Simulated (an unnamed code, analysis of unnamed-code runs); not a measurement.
## Charge state +1 of V_O in Al2O3 (R-3c)

Aim: the structure, spin and electronic states of V_O in Al2O3 (R-3c) with charge +1. The model is a cell of 80 host atoms with 1 O taken out.

Method: plane-wave PAW DFT, PBE; relaxation and single points of a defect supercell at fixed charge in a uniform background, in the unnamed code.

## Step 1: Starting point

The cell holds 79 atoms: 32 Al and 47 O. Cell: a = 10.361 Å, b = 10.361 Å, c = 10.361 Å, α = 55.3°, β = 55.3°, γ = 55.3°. It derives from Al2O3 (space group R-3c). Nearest the centre at fractional (0.625, 0.278, 0.472): Al2 at 1.87 Å, Al41 at 1.87 Å, Al52 at 1.99 Å, Al53 at 1.99 Å, O79 at 2.55 Å, O16 at 2.55 Å, O18 at 2.65 Å, O57 at 2.65 Å. The cell carries charge +1.

Coordinates:

```xyz
79
Lattice="4.8079 2.7758 8.7484 -4.8079 2.7758 8.7484 0.0000 -5.5517 8.7484" Properties=species:S:1:pos:R:3 pbc="T T T"
Al    0.0000    0.0000    8.5020
Al    0.0000    0.0000   11.1819
Al    0.0000    0.0000    1.9407
Al    0.0000    0.0000    4.6206
O     0.9320   -1.3879    5.4678
O     1.6680    0.1132    7.6549
O    -1.6680   -0.1132    5.4678
O     0.7360    1.5011    5.4678
O    -0.7360   -1.5011    7.6549
O    -0.9320    1.3879    7.6549
Al    0.0000   -2.7758   12.8762
Al    0.0000   -2.7758   15.5562
Al    0.0000   -2.7758    6.3149
Al    0.0000   -2.7758    8.9948
O     0.9320   -4.1637    9.8420
O     1.6680   -2.6626   12.0291
O    -1.6680   -2.8890    9.8420
O     0.7360   -1.2747    9.8420
O    -0.7360   -4.2769   12.0291
O    -0.9320   -1.3879   12.0291
Al   -2.4039    1.3879   12.8762
Al   -2.4039    1.3879   15.5562
Al   -2.4039    1.3879    6.3149
Al   -2.4039    1.3879    8.9948
O    -1.4719    0.0000    9.8420
O    -0.7360    1.5011   12.0291
O    -4.0719    1.2747    9.8420
O    -1.6680    2.8890    9.8420
O    -3.1399   -0.1132   12.0291
O    -3.3360    2.7758   12.0291
Al   -2.4039   -1.3879   17.2504
Al   -2.4039   -1.3879   19.9304
Al   -2.4039   -1.3879   10.6891
Al   -2.4039   -1.3879   13.3691
O    -1.4719   -2.7758   14.2162
O    -0.7360   -1.2747   16.4033
O    -4.0719   -1.5011   14.2162
O    -1.6680    0.1132   14.2162
O    -3.1399   -2.8890   16.4033
O    -3.3360    0.0000   16.4033
Al    2.4039    1.3879   12.8762
Al    2.4039    1.3879   15.5562
Al    2.4039    1.3879    6.3149
Al    2.4039    1.3879    8.9948
O     3.3360    0.0000    9.8420
O     4.0719    1.5011   12.0291
O     0.7360    1.2747    9.8420
O     3.1399    2.8890    9.8420
O     1.4719    2.7758   12.0291
Al    2.4039   -1.3879   17.2504
Al    2.4039   -1.3879   19.9304
Al    2.4039   -1.3879   10.6891
Al    2.4039   -1.3879   13.3691
O     3.3360   -2.7758   14.2162
O     4.0719   -1.2747   16.4033
O     0.7360   -1.5011   14.2162
O     3.1399    0.1132   14.2162
O     1.6680   -2.8890   16.4033
O     1.4719    0.0000   16.4033
Al    0.0000    2.7758   17.2504
Al    0.0000    2.7758   19.9304
Al    0.0000    2.7758   10.6891
Al    0.0000    2.7758   13.3691
O     0.9320    1.3879   14.2162
O     1.6680    2.8890   16.4033
O    -1.6680    2.6626   14.2162
O     0.7360    4.2769   14.2162
O    -0.7360    1.2747   16.4033
O    -0.9320    4.1637   16.4033
Al    0.0000    0.0000   21.6246
Al    0.0000    0.0000   24.3046
Al    0.0000    0.0000   15.0633
Al    0.0000    0.0000   17.7433
O     0.9320   -1.3879   18.5904
O     1.6680    0.1132   20.7775
O    -1.6680   -0.1132   18.5904
O     0.7360    1.5011   18.5904
O    -0.7360   -1.5011   20.7775
O    -0.9320    1.3879   20.7775
```

The host's dielectric constants go in as inputs: (3.29, 3.29, 3.26) for the electrons alone, (9.66, 9.66, 11.75) with the ions, from a response run on this crystal (DFPT, PBEsol) at that run's own cell.

The cell's shortest repeat is 9.6 Å.

Spin is on, and the cell's moment is fixed at 1 μB.

## Step 2: Relaxing the atoms, PBE

Random displacements of about 0.05 Å break the site symmetry at the start, so that the relaxation can reach a distorted minimum if there is one. Forces are taken at the zone centre alone. The cell holds 1 electron fewer than the neutral one, with a uniform background that keeps it neutral on the whole. The electron count is odd, so at least one spin is unpaired; this run locks the moment at 1 μB.

qp1_M1.relax_smeared/input.yaml reads:

```yaml
crystal:
  lattice:
    - [2.40394176, 1.38791642, 4.3742071]
    - [-2.40394176, 1.38791642, 4.3742071]
    - [0.0, -2.77583285, 4.3742071]
  atoms:
    - { symbol: Al, position: [0.64788771, 0.64788771, 0.64788771] }
    - { symbol: Al, position: [0.85211229, 0.85211229, 0.85211229] }
    - { symbol: Al, position: [0.14788771, 0.14788771, 0.14788771] }
    - { symbol: Al, position: [0.35211229, 0.35211229, 0.35211229] }
    - { symbol: O, position: [0.44385086, 0.05614914, 0.75] }
    - { symbol: O, position: [0.94385086, 0.25, 0.55614914] }
    - { symbol: O, position: [0.05614914, 0.75, 0.44385086] }
    - { symbol: O, position: [0.75, 0.44385086, 0.05614914] }
    - { symbol: O, position: [0.25, 0.55614914, 0.94385086] }
    - { symbol: O, position: [0.55614914, 0.94385086, 0.25] }
  supercell: [2, 2, 2]
  defects: [{ vacancy: 48 }]
total_charge: 1
basis:
  ecutwfc: 420
  xc_grid: 2
hamiltonian:
  xc: pbe
  pseudopotentials: { kind: paw, paw: { folder: soft_1 } }
kpoints:
  mp_grid: { grid: [1, 1, 1] }
magnetization:
  spin_polarized: true
  initial_magnetization: 1
  spin_locking: { lock_magnetization: hard }
scf:
  occupations: { method: fermi_dirac, width: 0.01 }
  max_iter: 60
output:
  forces: true
  charged_corrections: { epsilon: [3.29, 3.29, 3.26], static_epsilon: [9.66, 9.66, 11.75] }
relax:
  f_tol: 0.01
  max_steps: 80
  random_displacement: { amplitude: 0.05, seed: 6126 }
checkpoint:
  write: "../qp1_M1.relax_smeared.run"
  compress: false
  write_wavefunctions: true
  write_every: 100000
```

Launch:

```console
$ dft run input.yaml --threads 4 --pin off --max-ram 11304MiB --backend cpu --events-out ev --progress --plain --runs-dir out
```

Numbers of over 12 decimals in the logs are rounded to 6 here.

Log:

```text
[... repeated set-up lines and file paths are left out, and long positions are rounded to six places ...]
Engine: dft, aarch64-unknown-linux-gnu
Pseudopotentials: kind: paw
Pseudopotential: Al, paw, valence charge 3, recommended cutoff 420 eV (normal), soft_1/Al.paw
Pseudopotential: O, paw, valence charge 6, recommended cutoff 420 eV (normal), soft_1/O.paw
Functional definition: PBE
  parameter kappa = 0.804
  parameter beta = 0.066725
  exchange = pbe_x(kappa = kappa, mu = beta*pi^2/3)
  correlation = pbe_c(beta = beta)
Crystal: 79 atoms, lattice volume = 700.532 Å³
Basis set: ecut = 420 eV, 13721 PW (Γ), exchange–correlation on 144×144×144 points (8 copies of the dense FFT grid, shifted against one another)
Bands: 268, of which v1, the nominal top of the filled ones, is band 189 counted from 1 (188 counted from 0)
Symmetry: 1 space group operations
k-points: 1
Non-local potential: Al, projectors of the file, l = 0: 2, l = 1: 2, l = 2: 1
Non-local potential: O, projectors of the file, l = 0: 2, l = 1: 2, l = 2: 1
PAW form: soft (Blöchl's): semilocal exchange-correlation on the pseudo side does not see the compensation charge
PAW one-centre angular grid: Al, 110 points (default); XC on 64 Gauss nodes
PAW one-centre angular grid: O, 110 points (default); XC on 64 Gauss nodes
Initial density: superposition of atomic densities (chi_scale 0.1, normalization cell, long waves kept (reshape's long-wave potential 0.18 eV rms))
Starting moments: Σ|m| = 1 μB on 79 of 79 sites
Initial wavefunctions: pseudopotential atomic-orbital guess
Functional: x = pbe(κ = 0.804, μ = 0.219515), c = pbe(β = 0.066725)
SCF iter   1: F=—  HF=-44024.136010 eV  |F-HF|=—  |Δ(HF+E_count)|=         —  Δρ=6.67e-2 (↑6.56e-2 ↓6.67e-2)  dr2=1.16e2  dr2_m=8.28e-2  M=1.000 μB ∫|m|=1.011 μB  β_m=0.30  ethr=3.10e-3  ⟨swp⟩=6.0  Hψ=2278  notcnv=0  defer=98
preconditioner: auto → Resta (q_TF=auto, 2.461 Å⁻¹)  ε∞=3.3  [insulator: Δε(μ)=3.478 eV  Ē_g=18.023 eV  σ=0.010 eV  W_gap=1.00  n_scr=174 (ndim 8)  ℏωp=27.2 eV  f_vac=0.000  D(μ)=0.00/eV (n_scr^D=0)  ε∞_Penn≈3.3]
spin=Collinear: Resta preconditioning applied to the charge; magnetization (m = ρ↑ − ρ↓) channel mixes plain (no charge-response kernel on spin).
SCF iter   2: F=—  HF=-43999.361883 eV  |F-HF|=—  |Δ(HF+E_count)|=    2.48e1  Δρ=3.05e-2 (↑2.98e-2 ↓3.05e-2)  dr2=2.66e1  dr2_m=4.41e-2  M=1.000 μB ∫|m|=1.014 μB  β_m=0.42  ethr=3.10e-3  ⟨swp⟩=2.5  Hψ=984  notcnv=0  defer=150
SCF iter   3: F=—  HF=-43993.285301 eV  |F-HF|=—  |Δ(HF+E_count)|=    6.08e0  Δρ=1.33e-2 (↑1.32e-2 ↓1.33e-2)  dr2=2.47e0  dr2_m=8.94e-3  M=1.000 μB ∫|m|=1.047 μB  β_m=0.71  ethr=3.10e-3  ⟨swp⟩=2.0  Hψ=843  notcnv=0  defer=150
SCF iter   4: F=—  HF=-43993.215065 eV  |F-HF|=—  |Δ(HF+E_count)|=   7.02e-2  Δρ=1.11e-3 (↑1.11e-3 ↓1.05e-3)  dr2=2.27e-2  dr2_m=6.99e-5  M=1.000 μB ∫|m|=1.051 μB  β_m=0.74  ethr=6.54e-4  ⟨swp⟩=3.5  Hψ=919  notcnv=0  defer=150
SCF iter   5: F=—  HF=-43993.228807 eV  |F-HF|=—  |Δ(HF+E_count)|=   1.37e-2  Δρ=5.18e-4 (↑5.18e-4 ↓5.12e-4)  dr2=5.14e-3  dr2_m=1.07e-5  M=1.000 μB ∫|m|=1.048 μB  β_m=0.72  ethr=6.01e-6  ⟨swp⟩=3.0  Hψ=964  notcnv=0  defer=150
SCF iter   6: F=—  HF=-43993.230046 eV  |F-HF|=—  |Δ(HF+E_count)|=   1.24e-3  Δρ=2.13e-4 (↑2.13e-4 ↓2.09e-4)  dr2=9.15e-4  dr2_m=2.73e-6  M=1.000 μB ∫|m|=1.047 μB  β_m=0.77  ethr=1.36e-6  ⟨swp⟩=2.0  Hψ=768  notcnv=0  defer=150
SCF iter   7: F=—  HF=-43993.231212 eV  |F-HF|=—  |Δ(HF+E_count)|=   1.17e-3  Δρ=6.38e-5 (↑6.38e-5 ↓6.27e-5)  dr2=9.99e-5  dr2_m=2.18e-7  M=1.000 μB ∫|m|=1.047 μB  β_m=0.86  ethr=2.43e-7  ⟨swp⟩=2.0  Hψ=728  notcnv=0  defer=150
SCF iter   8: F=—  HF=-43993.231320 eV  |F-HF|=—  |Δ(HF+E_count)|=   1.08e-4  Δρ=4.13e-5 (↑3.96e-5 ↓4.13e-5)  dr2=3.40e-5  dr2_m=1.79e-8  M=1.000 μB ∫|m|=1.047 μB  β_m=0.70  ethr=2.65e-8  ⟨swp⟩=2.0  Hψ=764  notcnv=0  defer=150
SCF iter   9: F=-43993.231317 eV  HF=-43993.231317 eV  |F-HF|=3.24e-7  |Δ(HF+E_count)|=   2.89e-6  Δρ=4.90e-6 (↑4.69e-6 ↓4.90e-6)  dr2=4.54e-7  dr2_m=2.21e-9  M=1.000 μB ∫|m|=1.047 μB  ethr=6.63e-10  ⟨swp⟩=2.0  Hψ=1678  notcnv=0
SCF 1 converged in 9 iterations: F = -43993.231317 eV  dr2 = 4.54e-7
  greatest PAW one-centre occupation: 0.860 electrons in one spin orbital (limit 2), on the O atom at site 17 (counted from 0), in its partial waves of l = 0
relax step   1: F+E_penalty+E_count = -43993.23131704 eV  Δ(F+E_penalty+E_count) = +0.000e0 eV  max|allowed force component| = 2.377e0 eV/Å  Δτ_max = 0.0000 Å  (9 SCF iters, dr2 threshold 2.50e-6 eV, accepted)
[... the SCF cycles and remarks between the steps are left out from here to the last step ...]
relax step   2: F+E_penalty+E_count = -43994.78719933 eV  Δ(F+E_penalty+E_count) = -1.556e0 eV  max|allowed force component| = 1.195e0 eV/Å  Δτ_max = 0.0857 Å  (5 SCF iters, dr2 threshold 1.00e-4 eV, accepted)
relax step   3: F+E_penalty+E_count = -43995.46848800 eV  Δ(F+E_penalty+E_count) = -6.813e-1 eV  max|allowed force component| = 6.526e-2 eV/Å  Δτ_max = 0.0639 Å  (5 SCF iters, dr2 threshold 8.92e-5 eV, accepted)
relax step   4: F+E_penalty+E_count = -43995.47145042 eV  Δ(F+E_penalty+E_count) = -2.962e-3 eV  max|allowed force component| = 1.169e-2 eV/Å  Δτ_max = 0.0075 Å  (5 SCF iters, dr2 threshold 2.66e-7 eV, accepted)
SCF iter   1: F=—  HF=-43995.470974 eV  |F-HF|=—  |Δ(HF+E_count)|=         —  Δρ=2.89e-5 (↑2.89e-5 ↓2.88e-5)  dr2=2.52e-5  dr2_m=2.74e-7  M=1.000 μB ∫|m|=1.043 μB  β_m=0.30  ethr=7.07e-8  ⟨swp⟩=4.0  Hψ=1260  notcnv=0  defer=150
SCF iter   2: F=—  HF=-43995.471496 eV  |F-HF|=—  |Δ(HF+E_count)|=   5.22e-4  Δρ=2.00e-5 (↑2.00e-5 ↓1.96e-5)  dr2=1.17e-5  dr2_m=1.67e-7  M=1.000 μB ∫|m|=1.043 μB  β_m=0.61  ethr=6.69e-9  ⟨swp⟩=1.0  Hψ=618  notcnv=0  defer=150
SCF iter   3: F=—  HF=-43995.471493 eV  |F-HF|=—  |Δ(HF+E_count)|=   2.73e-6  Δρ=4.43e-6 (↑4.43e-6 ↓3.87e-6)  dr2=3.61e-7  dr2_m=7.86e-9  M=1.000 μB ∫|m|=1.043 μB  β_m=0.62  ethr=3.10e-9  ⟨swp⟩=2.0  Hψ=669  notcnv=0  defer=150
iter 4 did not close the SCF: its close was put off for a magnetic moment that had not settled (scf_convergence_deferred on its scf_iter line)
SCF iter   4: F=-43995.471493 eV  HF=-43995.471493 eV  |F-HF|=1.08e-8  |Δ(HF+E_count)|=   1.25e-8  Δρ=1.79e-6 (↑1.79e-6 ↓1.54e-6)  dr2=6.39e-8  dr2_m=9.08e-10  M=1.000 μB ∫|m|=1.043 μB  β_m=0.76  ethr=2.65e-11  ⟨swp⟩=4.0  Hψ=1298  notcnv=0
SCF iter   5: F=-43995.471493 eV  HF=-43995.471493 eV  |F-HF|=1.31e-10  |Δ(HF+E_count)|=   1.64e-9  Δρ=3.37e-7 (↑2.94e-7 ↓3.37e-7)  dr2=2.38e-9  dr2_m=3.85e-11  M=1.000 μB ∫|m|=1.043 μB  ethr=1.70e-11  ⟨swp⟩=1.5  Hψ=1199  notcnv=0
SCF 5 converged in 5 iterations: F = -43995.471493 eV  dr2 = 2.38e-9
relax step   5: F+E_penalty+E_count = -43995.47149310 eV  Δ(F+E_penalty+E_count) = -4.268e-5 eV  max|allowed force component| = 1.383e-3 eV/Å  Δτ_max = 0.0012 Å  (5 SCF iters, accepted)
NSCF: frozen V_eff on 1 k-points
the band table was solved once a step of the walk had ended and its energy, with any forces and stress, was formed, with the checks that follow a solve (2617 applications of the Hamiltonian). They found nothing against the state; [...]
SCF converged after 5 iterations
Magnetization: 1.0000 μB (189.0000 up, 188.0000 down)
Absolute magnetization: 1.0460 μB (∫|ρ↑−ρ↓|, with the PAW one-centre terms)
Spin contamination: 0.0023 ħ² per cell (⟨S²⟩ above its minimum at these occupations)
Per-site moments (μB) at R_I (Å): [(0.00044128, 0.766083), (0.018989, 0.764594), (0.000279781, 0.770631), [... 76 left out ...]
Free energy (F): -43995.471493 eV
Harris-Foulkes:  -43995.471493 eV  (|F-HF|=1.31e-10)
Internal energy: -43995.471493 eV  (E = F + TS)
E sigma→0 (E₀):  -43995.471493 eV
Fermi energy:    10.299421 (↑ 11.460473, ↓ 9.120449) eV
--- Per-component energies (eV) ---
  E_band       = 366.203935
  E_kinetic    = 8903.102702
  E_local      = -16027.449773  (includes V_loc(G=0)·N_el)
  E_nonlocal   = 2746.430269
  E_hartree    = 6124.764902
  E_xc         = -4643.291076
  E_vxc        = -5327.268590  (∫ρ·V_xc dr)
  E_paw        = -22691.901598  (= ΣΔE_a)
  E_vpaw       = -2178.176981  (= ΣTr[D̂ρ^β])
  E_aug_tail   = 0.037125  (compensation charges beyond the density's cutoff)
  E_ewald      = -18407.164044
  E_smearing   = -0.000000  (= −TS)
  E_closure    = 0.000000  (closes the sum)
  E_deformation_potential = 17.998639  (in the stress; not in F)
  Σ components = -43995.471493   (vs F -43995.471493, Δ=0.00e0)
--- Forces (eV/Å), atoms counted from 1 ---
  atom   1  Al    -0.00009495     0.00016189     0.00009737
  atom   2  Al    -0.00039650     0.00138342     0.00055800
  [... 13 atoms left out ...]
  atom  16  O     -0.00031675     0.00055441    -0.00019863
  [... 1 atom left out ...]
  atom  18  O      0.00062907     0.00011207     0.00070190
  [... 22 atoms left out ...]
  atom  41  Al    -0.00098922    -0.00068257    -0.00110573
  [... 10 atoms left out ...]
  atom  52  Al     0.00057931    -0.00046755    -0.00063284
  atom  53  Al     0.00052361     0.00072308     0.00032048
  [... 2 atoms left out ...]
  atom  56  O      0.00000235     0.00003362    -0.00016293
  atom  57  O      0.00038360    -0.00057392     0.00068609
  [... 6 atoms left out ...]
  atom  64  O     -0.00038903    -0.00014097     0.00079595
  [... 14 atoms left out ...]
  atom  79  O     -0.00030458     0.00004716    -0.00003676
  max |Σ_I F_I| component: 2.75e-5 eV/Å
--- Charged-cell corrections in eV (Makov–Payne, q = +1.000 e, ε = [9.660, 9.660, 11.750]) ---
  F (periodic)     = -43995.471493  (uncorrected; the corrections below are reported, never added to it)
  E_corr1          = +0.227064  (monopole, q²α_M/2ε̄L, of the cell on which ε is isotropic)
  F Makov-Payne    = -43995.244429  (F + E_corr1; no measured alignment; for a localised charge, not one spread in a band: unchecked)
  no potential alignment in this run, which stands beside a crystal: run the host's input off dft write-host-input, and read the two finished runs by dft place-levels (neither reads a slab, a wire or a sheet, whose cell leaves a vacuum)
--- Band table (eV) ---
  k-point 0 ↑: bands = ["-11.7381", "-10.8596", "-10.7883", "-10.7583", [... 260 left out ...] "20.0187", "20.0819", "20.0960", "20.1371"]
  k-point 0 ↓: bands = ["-11.7310", "-10.8491", "-10.7794", "-10.7500", [... 260 left out ...] "20.0459", "20.1135", "20.1201", "20.1523"]
--- Relaxed structure (5 steps of the walk, 5 accepted, 0 SCFs on fresh bases) ---
  F+E_penalty+E_count = -43995.47149310 eV   max|allowed force component| = 1.383e-3 eV/Å
  atoms:
    - { symbol: Al, position: [0.322581, 0.323019, 0.321697] }
    - { symbol: Al, position: [0.413192, 0.434806, 0.421300] }
    [... 13 atoms left out ...]
    - { symbol: O, position: [0.475419, 0.128282, 0.769594] }
    [... 1 atom left out ...]
    - { symbol: O, position: [0.376936, 0.223221, 0.526540] }
    [... 22 atoms left out ...]
    - { symbol: Al, position: [0.836222, 0.328278, 0.314738] }
    [... 10 atoms left out ...]
    - { symbol: Al, position: [0.569570, 0.064340, 0.579361] }
    - { symbol: Al, position: [0.679814, 0.170201, 0.685236] }
    [... 2 atoms left out ...]
    - { symbol: O, position: [0.530533, 0.373459, 0.715776] }
    - { symbol: O, position: [0.872443, 0.223028, 0.526335] }
    [... 6 atoms left out ...]
    - { symbol: O, position: [0.721511, 0.526107, 0.373926] }
    [... 14 atoms left out ...]
    - { symbol: O, position: [0.773970, 0.979977, 0.621279] }
```

Wall time 36 s (4 threads of Arm Neoverse V2, shared host); peak memory 1.4 GiB; 2.3 min of CPU time.

The steps of the relaxation:

| step | energy less that of the first step (eV) | largest force component (eV/Å) |
| --- | --- | --- |
| 1 | 0.0000 | 2.3772 |
| 2 | -1.5559 | 1.1945 |
| 3 | -2.2372 | 0.0653 |
| 4 | -2.2401 | 0.0117 |
| 5 | -2.2402 | 0.0014 |

The atoms that moved most (Å, from the sites as typed, ahead of the random displacement, the mean shift of all atoms taken out):

| atom | dx | dy | dz | length |
| --- | --- | --- | --- | --- |
| Al41 | 0.042 | 0.092 | 0.071 | 0.124 |
| Al2 | -0.101 | 0.010 | -0.071 | 0.124 |
| Al53 | 0.050 | -0.062 | 0.068 | 0.105 |
| Al52 | 0.029 | -0.074 | -0.068 | 0.105 |
| O79 | -0.055 | 0.027 | 0.008 | 0.062 |
| O16 | 0.004 | 0.061 | -0.008 | 0.062 |
| O56 | 0.023 | 0.032 | -0.039 | 0.055 |
| O45 | -0.039 | -0.004 | 0.039 | 0.055 |

The largest force component ends at 0.0014 eV/Å, within the tolerance of 0.01 eV/Å. The energy fell by 2.24 eV, counted from the randomly displaced start.

The atoms nearest to the centre after the run:

| atom | distance (Å) |
| --- | --- |
| Al41 | 1.996 |
| Al2 | 2.003 |
| Al53 | 2.086 |
| Al52 | 2.094 |
| O79 | 2.483 |
| O16 | 2.484 |
| O57 | 2.614 |
| O18 | 2.625 |

(Part 1 of 2 ends here.)

[Logs are printed without paths, hosts, clocks, repeated set-up lines and the standing remarks that a program may print on its own settings, such as how far it seeks lower states.]

[Hosts, paths, dates, database ids (printed as entryN), source tags and the programs' standing remarks are cut or masked in the printed files.]

[A defect's name tells the site on which it was built; relaxed atoms can leave that site.]

[For some hosts the program warned that the k-mesh of the response run may be too coarse for force constants and the static dielectric constant; such warnings are not shown here.]
